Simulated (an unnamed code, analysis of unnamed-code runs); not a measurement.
# Calculated records

Migration in NaTaO3 (Cmcm): V_O hop (3.2 Å), charge 0. The cell holds 39 atoms: 8 Na, 8 Ta and 23 O. Cell: a = 7.730 Å, b = 7.813 Å, c = 7.818 Å, α = 90.0°, β = 90.0°, γ = 90.0°. It derives from NaTaO3 (space group Cmcm). Nearest the centre at fractional (0.999, 0.500, 0.500): O34 at 1.68 Å, Na7 at 1.97 Å, Na5 at 1.98 Å, O27 at 2.18 Å, O31 at 2.20 Å, Ta13 at 2.70 Å, Ta14 at 2.72 Å, Ta9 at 2.80 Å. The calculation used plane-wave PAW DFT, PBEsol; relaxation of all atoms of a defect supercell (and 3 further levels or steps) in the unnamed code and analysis of the unnamed code runs 0.2.0, with cutoff 420 eV, 1×1×1 k-mesh, hop length ideal 3.20903 Å in one of its runs. The barrier forward is 3.20 eV, the barrier backward is 3.20 eV and the end less start is 0.00 eV. The hop length is 3.35 Å. The band iterations, as the log counts them are 22 and the barrier from single points, PBEsol, denser k-mesh is 3.31 eV. It took 7 runs, 9.5 min in all on 4 threads of Arm Neoverse V2, shared host (the runs of this entry). The top of the band lies 3.20 eV above the start and 3.20 eV above the end, which are alike in energy and neighbours. On the mesh of more k-points the top lies 3.31 eV above the start and 3.31 eV above the end, so the band's own sampling is not converged. One k-point samples the zone, so gaps and level spacings can miss the band edges. Keep in mind: one k-point off the zone centre stands for the whole zone; periodic copies of the defect are only 7.7 Å apart; spin–orbit coupling, which can matter with heavy atoms, is left out.

[Hosts, paths, dates, database ids (printed as entryN), source tags and the programs' standing remarks are cut or masked in the printed files.]
